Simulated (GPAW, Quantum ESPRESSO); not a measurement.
Consider CdCl2 (R-3m).

```cif
data_structure
_symmetry_space_group_name_H-M 'P 1'
_symmetry_Int_Tables_number 1
_cell_length_a 6.2300
_cell_length_b 6.2300
_cell_length_c 6.2300
_cell_angle_alpha 35.996
_cell_angle_beta 35.996
_cell_angle_gamma 35.996
_cell_volume 74.71
loop_
_atom_site_label
_atom_site_type_symbol
_atom_site_fract_x
_atom_site_fract_y
_atom_site_fract_z
_atom_site_occupancy
Cd1 Cd 0.00000 0.00000 0.00000 1
Cl2 Cl 0.75000 0.75000 0.75000 1
Cl3 Cl 0.25000 0.25000 0.25000 1
```

Absorber: atom 2, with 3 Cd at 2.66 Å (pyramidal, site symmetry 3m). Method: Quantum ESPRESSO XSpectra, LDA, full core hole (charged cell), 12-atom cell with 7.3 Å between holes, 4×4×4 k points, dipole transitions, Lorentzian half width 0.32 eV up to 4 eV, rising linearly to 2.5 eV at 25 eV (counted from xe0, 1.3 eV below the zero used here).

The database entry behind the starting cell has ideal inner coordinates that were not refined, so it need not match the best structure at ambient conditions.

Question: Predict the near-edge structure at the Cl K edge.

Main maxima up to 24 eV above the zero (height): 1.5 eV (2.15), 6.7 eV (1.59) and 17.3 eV (1.25). A K edge sees empty p states on the absorber. The total-energy difference plus the lowest empty eigenvalue puts the zero at 2826.01 eV. One term is added: -17.80 eV, since the hole is spin-paired here and a spin-polarised one costs that much less in the free atom (computed apart). The photon energy is then 2808.21 eV. The functional and the charged cell's background leave an error in such absolute values: in the free atom LDA prices this hole 9.7 eV below PBE (computed apart), and PBE is itself good to a few eV.

The Cl K spectrum (energy from the lowest empty level; intensity scaled to a mean of 1 over the first 20 eV; the points at xe0, where the cut of filled states can leave a spike, are interpolated; polarised curves are means over the symmetry-equivalent atoms):

```tsv
E (eV)	isotropic	ε ⊥ c	ε ∥ c
-2.0	0.05	0.05	0.04
-1.5	0.06	0.06	0.05
-1.0	0.08	0.08	0.07
-0.5	0.11	0.11	0.11
0.0	0.20	0.19	0.22
0.5	0.48	0.43	0.56
1.0	1.18	1.17	1.21
1.5	2.15	2.51	1.44
2.0	0.97	1.20	0.51
2.5	0.38	0.44	0.27
3.0	0.32	0.32	0.31
3.5	0.48	0.44	0.55
4.0	0.76	0.71	0.87
4.5	1.04	1.04	1.03
5.0	1.21	1.34	0.94
5.5	1.44	1.67	1.00
6.0	1.59	1.80	1.17
6.5	1.59	1.64	1.48
7.0	1.57	1.44	1.82
7.5	1.37	1.17	1.77
8.0	1.06	0.90	1.39
8.5	0.85	0.75	1.06
9.0	0.76	0.69	0.89
9.5	0.70	0.65	0.80
10.0	0.66	0.62	0.76
10.5	0.66	0.62	0.75
11.0	0.68	0.64	0.76
11.5	0.70	0.68	0.76
12.0	0.73	0.72	0.75
12.5	0.77	0.77	0.75
13.0	0.81	0.83	0.77
13.5	0.86	0.88	0.81
14.0	0.91	0.94	0.84
14.5	0.97	1.01	0.88
15.0	1.03	1.08	0.94
15.5	1.10	1.14	1.02
16.0	1.16	1.20	1.09
16.5	1.22	1.24	1.16
17.0	1.25	1.26	1.21
17.5	1.25	1.25	1.24
18.0	1.23	1.22	1.25
18.5	1.20	1.19	1.23
19.0	1.17	1.16	1.20
19.5	1.15	1.13	1.17
20.0	1.12	1.11	1.14
20.5	1.11	1.10	1.13
21.0	1.10	1.10	1.12
21.5	1.10	1.09	1.12
22.0	1.10	1.09	1.12
22.5	1.10	1.09	1.12
23.0	1.10	1.10	1.11
23.5	1.11	1.11	1.11
24.0	1.11	1.12	1.10
24.5	1.13	1.14	1.11
25.0	1.14	1.16	1.11
25.5	1.16	1.18	1.11
26.0	1.17	1.20	1.11
26.5	1.19	1.22	1.13
27.0	1.21	1.24	1.14
27.5	1.22	1.25	1.16
28.0	1.23	1.26	1.17
28.5	1.24	1.26	1.19
29.0	1.24	1.25	1.21
29.5	1.23	1.24	1.22
30.0	1.22	1.22	1.24
30.5	1.21	1.19	1.24
31.0	1.19	1.17	1.24
31.5	1.18	1.15	1.24
32.0	1.16	1.13	1.22
```

The structure is a published determination, not relaxed.

Measured cost of the runs behind these results (LDA, CdCl2, cutoff 51 Ry), on shared hosts:

| program | run | atoms | k-mesh | core hole | hardware | wall time |
| --- | --- | --- | --- | --- | --- | --- |
| Quantum ESPRESSO's pw.x | SCF | 3 | 8×8×8 | – | 8 MPI ranks of Arm Neoverse V2 | 24 s |
| Quantum ESPRESSO's pw.x | SCF | 12 | 3×3×3 | FCH | 8 MPI ranks of Arm Neoverse V2 | 26 s |
| Quantum ESPRESSO's xspectra.x | a stored spectrum broadened anew | 12 | 4×4×4 | FCH | 1 thread of Arm Neoverse V2 | 2.3 s |

Each time is that of one step. Some steps read the files of earlier runs, which need not all be listed here.

[Banner, clock and machine lines of the logs are left out without a mark of their own.]

[Logs are printed without paths, hosts, clocks, repeated set-up lines and the standing remarks that a program may print on its own settings, such as how far it seeks lower states.]

[Hosts, paths, dates, database ids (printed as entryN), source tags and the programs' standing remarks are cut or masked in the printed files.]

[Lists of maxima count a maximum above −3 eV only where it reaches 4 % of the highest in the window and stands out from its surroundings by 2 % of it (1.5 % where it reaches 55 %); shoulders and weaker maxima are passed over, and of the rest the first, up to two pre-edge ones and the few strongest are named.]

[This study's Quantum ESPRESSO runs used version 7.5.]
